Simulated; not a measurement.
# Angle-resolved view of monolayer T-HfS2

Wanted: the bands by layer, the work function or ionisation potential, and valence spectra of monolayer T-HfS2.

Main program and level: unnamed code; DFT, PBEsol, plane-wave PAW, default files, scalar-relativistic, in the first sound run; inputs show where later runs differ.

### 1. Starting point

The cell holds 3 atoms: 2 S and 1 Hf. Cell: a = 3.640 Å, b = 3.640 Å, c = 17.859 Å, α = 90.0°, β = 90.0°, γ = 120.0°. It derives from HfS2. How the cell was made: sheets cut from a layered crystal; 1 sheet. Regions: L1, 1 atom (1 S); L2, 1 atom (1 Hf); L3, 1 atom (1 S). Vacuum lies along c.

As a file:

```cif
data_structure
_symmetry_space_group_name_H-M 'P 1'
_symmetry_Int_Tables_number 1
_cell_length_a 3.6397
_cell_length_b 3.6397
_cell_length_c 17.8588
_cell_angle_alpha 90.000
_cell_angle_beta 90.000
_cell_angle_gamma 120.000
_cell_volume 204.88
loop_
_atom_site_label
_atom_site_type_symbol
_atom_site_fract_x
_atom_site_fract_y
_atom_site_fract_z
_atom_site_occupancy
S1 S 0.33333 0.66667 0.58004 1
Hf2 Hf 0.00000 0.00000 0.50000 1
S3 S 0.66667 0.33333 0.41996 1
```

### 2. Relaxing the atoms

The cut or typed positions aren't at rest, and spectra shift with geometry, so the relaxation comes first. A dispersion term is on.

Contents of input.yaml:

```yaml
crystal:
  lattice:
    - [3.63966418, 0.0, 0.0]
    - [-1.81983209, 3.152041641, 0.0]
    - [0.0, 0.0, 17.8588062143]
  atoms:
    - { symbol: S, position: [0.333333333, 0.666666667, 0.580039119] }
    - { symbol: Hf, position: [0.0, 0.0, 0.5] }
    - { symbol: S, position: [0.666666667, 0.333333333, 0.419960881] }
kpoints:
  mp_grid: { grid: [6, 6, 1] }
scf:
  occupations: { method: fermi_dirac, width: 0.02 }
  n_extra_bands: 8
hamiltonian:
  xc: pbesol
  pseudopotentials: { kind: paw }
  dispersion: d3bj
output:
  forces: true
  write_potential: true
  volumetric_format: []
relax:
  f_tol: 0.03
  max_steps: 45
```

Run with:

```
$ dft run input.yaml --threads 4 --pin off --max-ram 10240MiB --backend cpu --events-out ev --progress --plain --runs-dir out
```

Numbers of over 12 decimals in the logs are rounded to 6 here.

The log of the run:

```text
scf.n_extra_bands = 8 over 19 filled bands (N_el = 38.0): the run solves 27 bands
Engine: dft, x86_64-unknown-linux-gnu
Pseudopotentials: kind: paw
Pseudopotential: S, paw, valence charge 6, recommended cutoff 420 eV (normal), S.paw
Pseudopotential: Hf, paw, valence charge 26, recommended cutoff 420 eV (normal), Hf.paw
Functional definition: PBEsol
  exchange = pbesol_x
  correlation = pbesol_c
Crystal: 3 atoms, lattice volume = 204.883 Å³
Basis set: ecut = 420 eV, 3923 PW (Γ), exchange–correlation on 50×50×240 points (8 copies of the dense FFT grid, shifted against one another)
Bands: 27, of which v1, the nominal top of the filled ones, is band 19 counted from 1 (18 counted from 0)
Symmetry: 12 space group operations
Space group: P-3m1 (ITA 164), of the structure as read, at distance tolerance 5.9e-5 Å
k-points: 7 of 36
Non-local potential: S, projectors of the file, l = 0: 2, l = 1: 2, l = 2: 2
Non-local potential: Hf, projectors of the file, l = 0: 3, l = 1: 2, l = 2: 2, l = 3: 3
PAW form: soft (Blöchl's): semilocal exchange-correlation on the pseudo side does not see the compensation charge
PAW frozen core: S, regenerated for the run's functional, and the local potential with it (the file was generated under x = pbe(κ = 0.804, μ = 0.219515), c = pbe(β = 0.066725))
PAW frozen core: Hf, regenerated for the run's functional, and the local potential with it (the file was generated under x = pbe(κ = 0.804, μ = 0.219515), c = pbe(β = 0.066725))
PAW one-centre angular grid: S, 110 points (default); XC on 64 Gauss nodes
PAW one-centre angular grid: Hf, 590 points (default); XC on 64 Gauss nodes
Initial density: superposition of atomic densities (neutral atoms: chi_scale 0, normalization atom), corrected by the library's trained network
Initial wavefunctions: pseudopotential atomic-orbital guess
Functional: x = pbesol(κ = 0.804, μ = 0.123457), c = pbesol(β = 0.046)
SCF iter   1: F=—  HF=-17373.079281 eV  |F-HF|=—  |Δ(HF+E_count)|=         —  Δρ=3.11e-3  dr2=3.77e-2  ethr=1.77e-3  ⟨swp⟩=8.4  Hψ=970  notcnv=0
preconditioner: auto → Resta (q_TF=auto, 2.060 Å⁻¹)  ε∞=2.1  [insulator: Δε(μ)=1.138 eV  Ē_g=13.379 eV  σ=0.020 eV  W_gap=1.00  n_scr=28 (ndim 8)  ℏωp=14.2 eV  f_vac=0.661  D(μ)=0.00/eV (n_scr^D=0)  ε∞_Penn≈2.1  vacuum switching on, ρ_ref=1.3e-2 e/Å³]
SCF iter   2: F=—  HF=-17373.071031 eV  |F-HF|=—  |Δ(HF+E_count)|=   8.25e-3  Δρ=8.98e-4  dr2=3.47e-3  ethr=9.93e-5  ⟨swp⟩=3.0  Hψ=395  notcnv=0  defer=22
SCF iter   3: F=—  HF=-17373.070693 eV  |F-HF|=—  |Δ(HF+E_count)|=   3.38e-4  Δρ=5.04e-4  dr2=4.07e-4  ethr=9.12e-6  ⟨swp⟩=2.0  Hψ=294  notcnv=0  defer=22
SCF iter   4: F=—  HF=-17373.070954 eV  |F-HF|=—  |Δ(HF+E_count)|=   2.61e-4  Δρ=2.02e-4  dr2=5.78e-5  ethr=1.07e-6  ⟨swp⟩=2.1  Hψ=298  notcnv=0  defer=22
SCF iter   5: F=—  HF=-17373.071058 eV  |F-HF|=—  |Δ(HF+E_count)|=   1.05e-4  Δρ=4.74e-5  dr2=3.56e-6  ethr=5.92e-8  ⟨swp⟩=9.9  Hψ=1637  notcnv=0
SCF iter   6: F=-17373.071062 eV  HF=-17373.071061 eV  |F-HF|=4.88e-7  |Δ(HF+E_count)|=   3.04e-6  Δρ=1.17e-5  dr2=1.83e-7  ethr=9.37e-9  ⟨swp⟩=9.4  Hψ=1480  notcnv=0
SCF 1 converged in 6 iterations: F = -17373.071062 eV  dr2 = 1.83e-7
  greatest PAW one-centre occupation: 0.998 electrons in one spin orbital (limit 2), on the Hf atom at site 1 (counted from 0), in its partial waves of l = 3
relax step   1: F+E_penalty+E_count = -17373.07106196 eV  Δ(F+E_penalty+E_count) = +0.000e0 eV  max|allowed force component| = 8.286e-2 eV/Å  Δτ_max = 0.0000 Å  (6 SCF iters, dr2 threshold 2.25e-5 eV, accepted)
Initial density: handed on by an earlier stage of this run
Initial wavefunctions: those handed on with the density
iter 1 solved again at ethr=4.40e-6 eV; its pass at ethr=3.10e-3 eV (dr2=1.67e-3 eV) is discarded
SCF iter   1: F=—  HF=-17373.071404 eV  |F-HF|=—  |Δ(HF+E_count)|=         —  Δρ=4.90e-4  dr2=1.78e-3  ethr=4.40e-6  ⟨swp⟩=2.0  Hψ=625  notcnv=0  defer=21
preconditioner: auto → Resta (q_TF=auto, 2.060 Å⁻¹)  ε∞=2.1  [insulator: Δε(μ)=1.266 eV  Ē_g=13.427 eV  σ=0.020 eV  W_gap=1.00  n_scr=28 (ndim 8)  ℏωp=14.2 eV  f_vac=0.662  D(μ)=0.00/eV (n_scr^D=0)  ε∞_Penn≈2.1  vacuum switching on, ρ_ref=1.3e-2 e/Å³]
SCF iter   2: F=—  HF=-17373.071063 eV  |F-HF|=—  |Δ(HF+E_count)|=   3.42e-4  Δρ=2.22e-4  dr2=2.04e-4  ethr=4.40e-6  ⟨swp⟩=2.0  Hψ=244  notcnv=0  defer=21
SCF iter   3: F=—  HF=-17373.071009 eV  |F-HF|=—  |Δ(HF+E_count)|=   5.37e-5  Δρ=9.51e-5  dr2=2.13e-5  ethr=5.37e-7  ⟨swp⟩=2.0  Hψ=271  notcnv=0  defer=21
SCF iter   4: F=—  HF=-17373.070977 eV  |F-HF|=—  |Δ(HF+E_count)|=   3.18e-5  Δρ=3.44e-5  dr2=2.31e-6  ethr=5.61e-8  ⟨swp⟩=2.0  Hψ=265  notcnv=0  defer=21
SCF iter   5: F=—  HF=-17373.070976 eV  |F-HF|=—  |Δ(HF+E_count)|=   7.63e-7  Δρ=9.53e-6  dr2=1.91e-7  ethr=6.09e-9  ⟨swp⟩=2.3  Hψ=301  notcnv=0  defer=21
SCF iter   6: F=-17373.070977 eV  HF=-17373.070977 eV  |F-HF|=5.48e-9  |Δ(HF+E_count)|=   3.26e-8  Δρ=2.08e-6  dr2=8.90e-9  ethr=2.63e-10  ⟨swp⟩=9.9  Hψ=1236  notcnv=0
SCF 2 converged in 6 iterations: F = -17373.070977 eV  dr2 = 8.90e-9
relax step   2: F+E_penalty+E_count = -17373.07097654 eV  Δ(F+E_penalty+E_count) = +8.543e-5 eV  max|allowed force component| = 8.910e-2 eV/Å  Δτ_max = 0.0146 Å  (6 SCF iters, rejected (line search))
SCF iter   1: F=—  HF=-17373.071480 eV  |F-HF|=—  |Δ(HF+E_count)|=         —  Δρ=4.92e-4  dr2=1.83e-3  ethr=4.69e-5  ⟨swp⟩=3.3  Hψ=415  notcnv=0  defer=22
preconditioner: auto → Resta (q_TF=auto, 2.060 Å⁻¹)  ε∞=2.1  [insulator: Δε(μ)=1.245 eV  Ē_g=13.389 eV  σ=0.020 eV  W_gap=1.00  n_scr=28 (ndim 8)  ℏωp=14.2 eV  f_vac=0.660  D(μ)=0.00/eV (n_scr^D=0)  ε∞_Penn≈2.1  vacuum switching on, ρ_ref=1.3e-2 e/Å³]
SCF iter   2: F=—  HF=-17373.071141 eV  |F-HF|=—  |Δ(HF+E_count)|=   3.38e-4  Δρ=2.25e-4  dr2=2.23e-4  ethr=4.83e-6  ⟨swp⟩=2.1  Hψ=289  notcnv=0  defer=21
SCF iter   3: F=—  HF=-17373.071086 eV  |F-HF|=—  |Δ(HF+E_count)|=   5.54e-5  Δρ=9.59e-5  dr2=2.12e-5  ethr=5.87e-7  ⟨swp⟩=2.6  Hψ=277  notcnv=0  defer=21
SCF iter   4: F=—  HF=-17373.071063 eV  |F-HF|=—  |Δ(HF+E_count)|=   2.33e-5  Δρ=3.33e-5  dr2=2.17e-6  ethr=5.57e-8  ⟨swp⟩=2.1  Hψ=279  notcnv=0  defer=21
SCF iter   5: F=—  HF=-17373.071062 eV  |F-HF|=—  |Δ(HF+E_count)|=   7.81e-7  Δρ=9.58e-6  dr2=1.77e-7  ethr=5.72e-9  ⟨swp⟩=2.4  Hψ=329  notcnv=0  defer=21
SCF iter   6: F=-17373.071062 eV  HF=-17373.071062 eV  |F-HF|=5.15e-9  |Δ(HF+E_count)|=   2.93e-8  Δρ=2.26e-6  dr2=1.05e-8  ethr=2.63e-10  ⟨swp⟩=9.9  Hψ=1213  notcnv=0
SCF 3 converged in 6 iterations: F = -17373.071062 eV  dr2 = 1.05e-8
relax step   3: F+E_penalty+E_count = -17373.07106200 eV  Δ(F+E_penalty+E_count) = -3.495e-8 eV  max|allowed force component| = 8.289e-2 eV/Å  Δτ_max = 0.0000 Å  (6 SCF iters, accepted)
[...]
relax step   4: F+E_penalty+E_count = -17373.07097561 eV  Δ(F+E_penalty+E_count) = +8.639e-5 eV  max|allowed force component| = 8.916e-2 eV/Å  Δτ_max = 0.0146 Å  (6 SCF iters, rejected (line search))
SCF iter   1: F=—  HF=-17373.071791 eV  |F-HF|=—  |Δ(HF+E_count)|=         —  Δρ=2.51e-4  dr2=4.75e-4  ethr=1.21e-5  ⟨swp⟩=3.0  Hψ=409  notcnv=0  defer=22
preconditioner: auto → Resta (q_TF=auto, 2.060 Å⁻¹)  ε∞=2.1  [insulator: Δε(μ)=1.260 eV  Ē_g=13.402 eV  σ=0.020 eV  W_gap=1.00  n_scr=28 (ndim 8)  ℏωp=14.2 eV  f_vac=0.661  D(μ)=0.00/eV (n_scr^D=0)  ε∞_Penn≈2.1  vacuum switching on, ρ_ref=1.3e-2 e/Å³]
SCF iter   2: F=—  HF=-17373.071693 eV  |F-HF|=—  |Δ(HF+E_count)|=   9.82e-5  Δρ=1.14e-4  dr2=5.56e-5  ethr=1.25e-6  ⟨swp⟩=2.1  Hψ=277  notcnv=0  defer=22
SCF iter   3: F=—  HF=-17373.071648 eV  |F-HF|=—  |Δ(HF+E_count)|=   4.43e-5  Δρ=4.87e-5  dr2=5.49e-6  ethr=1.46e-7  ⟨swp⟩=2.4  Hψ=269  notcnv=0  defer=22
SCF iter   4: F=—  HF=-17373.071647 eV  |F-HF|=—  |Δ(HF+E_count)|=   1.33e-6  Δρ=1.69e-5  dr2=5.51e-7  ethr=1.44e-8  ⟨swp⟩=2.1  Hψ=279  notcnv=0  defer=22
SCF iter   5: F=-17373.071647 eV  HF=-17373.071647 eV  |F-HF|=3.97e-9  |Δ(HF+E_count)|=   2.00e-7  Δρ=4.86e-6  dr2=4.57e-8  ethr=2.63e-10  ⟨swp⟩=10.1  Hψ=1342  notcnv=0
SCF 5 converged in 5 iterations: F = -17373.071647 eV  dr2 = 4.57e-8
relax step   5: F+E_penalty+E_count = -17373.07164694 eV  Δ(F+E_penalty+E_count) = -5.849e-4 eV  max|allowed force component| = 7.775e-4 eV/Å  Δτ_max = 0.0071 Å  (5 SCF iters, accepted)
NSCF: frozen V_eff on 7 k-points
the band table was solved once a step of the walk had ended and its energy, with any forces and stress, was formed, with the checks that follow a solve (1288 applications of the Hamiltonian). They found nothing against the state; the energy, forces and stress were not computed again (output.eigenvalues in the input reference)
SCF converged after 5 iterations
Free energy (F): -17373.071647 eV
Harris-Foulkes:  -17373.071647 eV  (|F-HF|=3.97e-9)
Internal energy: -17373.071647 eV  (E = F + TS)
E sigma→0 (E₀):  -17373.071647 eV
Fermi energy:    -0.784529 eV
--- Per-component energies (eV) ---
  E_band       = -600.663922
  E_kinetic    = 634.067760
  E_local      = -28937.854747  (includes V_loc(G=0)·N_el)
  E_nonlocal   = -1180.924512
  E_hartree    = 13955.916096
  E_xc         = -489.253484
  E_vxc        = -439.722397  (∫ρ·V_xc dr)
  E_paw        = -7974.731548  (= ΣΔE_a)
  E_vpaw       = 1411.952771  (= ΣTr[D̂ρ^β])
  E_aug_tail   = 0.000002  (compensation charges beyond the density's cutoff)
  E_ewald      = 6618.886703
  E_disp       = -0.552907  (pairwise vdW)
  E_core_change = 1.374990  (= ΣΔE_core)
  E_smearing   = -0.000000  (= −TS)
  E_closure    = 0.000000  (closes the sum)
  Σ components = -17373.071647   (vs F -17373.071647, Δ=0.00e0)
--- Forces (eV/Å), atoms counted from 1 ---
  atom   1  S     -0.00000000    -0.00000000     0.00077748
  atom   2  Hf    -0.00000000     0.00000000     0.00000000
  atom   3  S     -0.00000000     0.00000000    -0.00077748
  max |Σ_I F_I| component: 1.85e-17 eV/Å
--- Band table (eV; the first three rows and the last of 7) ---
  k-point 0: bands = [... 15 lower, -4.1420, -2.2419, -1.4079, -1.4079, 0.5703, 0.5703, 1.4024, 3.9501, ... 4 higher]
  k-point 1: bands = [... 15 lower, -3.9829, -2.9428, -2.0149, -1.8360, 0.4700, 1.3685, 1.9394, 3.4960, ... 4 higher]
  k-point 2: bands = [... 15 lower, -3.9267, -3.8280, -2.4892, -2.2312, 0.0088, 2.2681, 2.5449, 4.3147, ... 4 higher]
  k-point 6: bands = [... 15 lower, -4.9020, -3.2449, -3.2449, -3.1760, 1.2576, 2.2185, 2.2185, 4.5263, ... 4 higher]
--- Relaxed structure (5 steps of the walk, 3 accepted, 0 SCFs on fresh bases) ---
  F+E_penalty+E_count = -17373.07164694 eV   max|allowed force component| = 7.775e-4 eV/Å
  atoms:
    - { symbol: S, position: [0.333333, 0.666667, 0.579640] }
    - { symbol: Hf, position: [0, 0, 0.5] }
    - { symbol: S, position: [0.666667, 0.333333, 0.420360] }
```

Elapsed: 3.2 s, on 4 threads of Intel Xeon 6975P-C (Granite Rapids), shared host; peak memory 0.58 GiB; 9.7 s of CPU time.

The steps of the relaxation:

```csv
step,energy less that of the first step (eV),largest force component (eV/Å)
1,0.0000,0.0829
2,0.0001,0.0891
3,0.0000,0.0829
4,0.0001,0.0892
5,-0.0006,0.0008
```

Relaxation steps 2, 4 were tried and not accepted.

The run keeps the 12 symmetry operations that it works with, so distortions that break them were not tested.

The relaxed structure:

```xyz
3
Lattice="3.6397 0.0000 0.0000 -1.8198 3.1520 0.0000 0.0000 0.0000 17.8588" Properties=species:S:1:pos:R:3
S     0.0000    2.1014   10.3517
Hf    0.0000    0.0000    8.9294
S     1.8198    1.0507    7.5071
```

A gap read on the k-mesh alone can miss the band edges.

This step gave:

```
free energy                                                         : -17373.0716 eV
Fermi energy                                                        : -0.7845 eV
symmetry operations                                                 : 12
gap on the k-mesh                                                   : 1.255 eV
ionisation potential, upper face                                    : 6.386 eV
upper vacuum level less the lowest empty level (Kohn–Sham affinity) : 5.131 eV
ionisation potential, lower face                                    : 6.386 eV
```

### 3. Bands by layer

The main run: bands along the zone's path, the projected DOS and the planar potential.

Contents of input.yaml:

```yaml
crystal:
  lattice:
    - [3.6396641799, 0.0, 0.0]
    - [-1.81983209, 3.1520416411, 0.0]
    - [0.0, 0.0, 17.8588062143]
  atoms:
    - { symbol: S, position: [0.3333333333, 0.6666666667, 0.5796403915] }
    - { symbol: Hf, position: [0.0, 0.0, 0.5] }
    - { symbol: S, position: [0.6666666667, 0.3333333333, 0.4203596085] }
kpoints:
  mp_grid: { grid: [12, 12, 1] }
scf:
  occupations: { method: fermi_dirac, width: 0.02 }
  n_extra_bands: 8
hamiltonian:
  xc: pbesol
  pseudopotentials: { kind: paw }
output:
  forces: true
  write_potential: true
  volumetric_format: []
  efg: { contact_densities: true }
  dos:
    projected: true
    de: 0.05
    e_range: [-30, 12]
    method: { smearing: { sigma: 0.12, scheme: gaussian } }
  eigenstates:
    kpoints:
      - [0.33333333, 0.33333333, 0.0]
      - [0.31666667, 0.31666667, 0.0]
      - [0.3, 0.3, 0.0]
      - [0.28333333, 0.28333333, 0.0]
      - [0.26666667, 0.26666667, 0.0]
      - [0.25, 0.25, 0.0]
      # [... 40 more points ...]
      - [0.36666667, 0.26666667, 0.0]
      - [0.35, 0.3, 0.0]
    e_range: [-8.0, 6.0]
    unfold:
      supercell_matrix: [[1, 0, 0], [0, 1, 0], [0, 0, 1]]
      layers:
        axis: 3
        edges: [0.196381, 0.44027, 0.466403, 0.533597, 0.55973, 0.803619]
```

The log of the run:

```text
[...]
Hf: output.efg is read without spin–orbit coupling, which moves field gradients at and beside such atoms by some per cent and up to a factor of two; PAW files take it under magnetization.noncollinear and magnetization.spin_orbit
[...]
Crystal: 3 atoms, lattice volume = 204.883 Å³
Basis set: ecut = 420 eV, 3923 PW (Γ), exchange–correlation on 50×50×240 points (8 copies of the dense FFT grid, shifted against one another)
Bands: 27, of which v1, the nominal top of the filled ones, is band 19 counted from 1 (18 counted from 0)
Symmetry: 12 space group operations
[...]
k-points: 19 of 144
[...]
SCF iter   1: F=—  HF=-17372.539597 eV  |F-HF|=—  |Δ(HF+E_count)|=         —  Δρ=3.33e-3  dr2=4.34e-2  ethr=1.77e-3  ⟨swp⟩=8.5  Hψ=2728  notcnv=0  defer=2
[...]
SCF iter   8: F=-17372.530142 eV  HF=-17372.530142 eV  |F-HF|=3.17e-10  |Δ(HF+E_count)|=   8.93e-9  Δρ=2.57e-7  dr2=1.16e-10  ethr=1.18e-11  ⟨swp⟩=8.7  Hψ=3202  notcnv=0
SCF 1 converged in 8 iterations: F = -17372.530142 eV  dr2 = 1.16e-10
[...]
NSCF: frozen V_eff on 48 k-points
SCF converged after 8 iterations
an eigenvalue changed by more than its tolerance at an iteration that met the thresholds in force, so the SCF went on 1 time: the last check found none over its tolerance
Free energy (F): -17372.530142 eV
[...]
Internal energy: -17372.530142 eV  (E = F + TS)
E sigma→0 (E₀):  -17372.530142 eV
Fermi energy:    -0.787873 eV
[...]
--- Forces (eV/Å), atoms counted from 1 ---
  atom   1  S     -0.00000000     0.00000000     0.04376958
  atom   2  Hf    -0.00000000     0.00000000     0.00000000
  atom   3  S      0.00000000    -0.00000000    -0.04376958
  max |Σ_I F_I| component: 2.78e-17 eV/Å
--- PAW observables at the nuclei: V_zz in 10²¹ V/m², potentials from the cell's mean, atoms counted from 1 ---
  atom   1  S  V_zz =    -0.936464   η = 0.0000   by run symmetry: allowed
            electrostatic potential = -1624.885290 V   contact ρ = 19700.415793 e/Å³
  atom   2  Hf V_zz =    -1.816721   η = 0.0000   by run symmetry: allowed
            electrostatic potential = -14162.289342 V   contact ρ = 7519051.152238 e/Å³
  atom   3  S  V_zz =    -0.936464   η = 0.0000   by run symmetry: allowed
            electrostatic potential = -1624.885290 V   contact ρ = 19700.415793 e/Å³
--- Band table (eV; the first three rows and the last of 19) ---
  k-point 0: bands = [... 15 lower, -4.1434, -2.2453, -1.4125, -1.4125, 0.5743, 0.5743, 1.4067, 3.9490, ... 4 higher]
  k-point 1: bands = [... 15 lower, -4.0979, -2.0803, -1.9332, -1.6230, 0.6130, 0.8377, 1.5740, 3.8764, ... 4 higher]
  k-point 2: bands = [... 15 lower, -3.9845, -2.9454, -2.0181, -1.8395, 0.4732, 1.3714, 1.9427, 3.4969, ... 4 higher]
  k-point 18: bands = [... 15 lower, -4.9039, -3.2470, -3.2470, -3.1791, 1.2623, 2.2209, 2.2209, 4.5286, ... 4 higher]
```

Wall time 5.1 s (4 threads); peak memory 0.68 GiB; 16 s of CPU time.

This step gave:

```
free energy                                                         : -17372.5301 eV
Fermi energy                                                        : -0.7879 eV
gap on the k-mesh                                                   : 1.262 eV
zero of energy                                                      : valence-band maximum
share of occupied states in no projected shell                      : 0.0049 of the occupied states in the window
ionisation potential, upper face                                    : 6.39 eV
upper vacuum level less the lowest empty level (Kohn–Sham affinity) : 5.128 eV
ionisation potential, lower face                                    : 6.39 eV
```

A(k,E), total over k along the path and E. Zero: valence-band maximum.

Values in eV⁻¹, 12 rows by 16 columns, each cell a mean:
```
0.16 0.55 0.94 1.22 1.43 0.95 0.70 0.79 0.97 0.93 0.34 0.19 0.21 0.18 0.19 0.15
1.66 1.16 0.89 0.90 0.85 0.25 0.12 0.14 0.53 1.20 1.67 1.67 1.64 1.69 1.70 1.69
1.02 1.49 1.65 1.54 1.40 1.36 1.06 1.28 1.38 0.70 0.15 0.09 0.08 0.10 0.55 0.98
0.09 0.11 0.17 0.33 0.57 1.25 1.68 1.45 0.94 0.89 0.83 0.71 0.65 0.84 0.49 0.10
0.04 0.04 0.05 0.07 0.09 0.14 0.30 0.20 0.12 0.12 0.15 0.26 0.32 0.10 0.05 0.04
0.07 0.10 0.50 0.89 1.25 2.20 2.23 2.36 1.79 1.28 0.76 0.24 0.19 0.12 0.08 0.07
1.83 1.25 0.90 1.03 1.29 0.54 0.37 0.34 0.90 0.73 1.18 1.70 1.74 1.78 1.49 1.83
1.01 2.08 2.28 1.75 1.19 1.29 1.61 1.50 1.12 1.72 1.82 1.85 1.94 1.91 2.04 1.01
2.38 1.58 1.66 1.80 1.72 1.17 0.54 0.79 1.58 1.74 1.36 0.90 0.79 0.88 1.10 2.30
0.32 0.58 0.24 0.10 0.12 0.35 0.61 0.50 0.18 0.12 0.51 0.88 0.83 0.87 0.88 0.38
0.04 0.04 0.03 0.03 0.03 0.03 0.03 0.03 0.03 0.03 0.03 0.06 0.11 0.08 0.05 0.04
0.02 0.02 0.02 0.01 0.01 0.01 0.01 0.01 0.01 0.01 0.02 0.02 0.02 0.02 0.02 0.02
```
Columns: k along the path (Å⁻¹) from 0 to 2.72; rows upwards: E (eV) from -7.08 to 5.34.

(Continued in part 2 of 3.)

[Logs are printed without paths, hosts, clocks, repeated set-up lines and the standing remarks that a program may print on its own settings, such as how far it seeks lower states.]

[Hosts, paths, dates, database ids (printed as entryN), source tags and the programs' standing remarks are cut or masked in the printed files.]

[Maps of the electrostatic potential energy from the program leave out the sawtooth potential of an applied field or a dipole correction, so their vacuum need not be flat; work functions include it.]
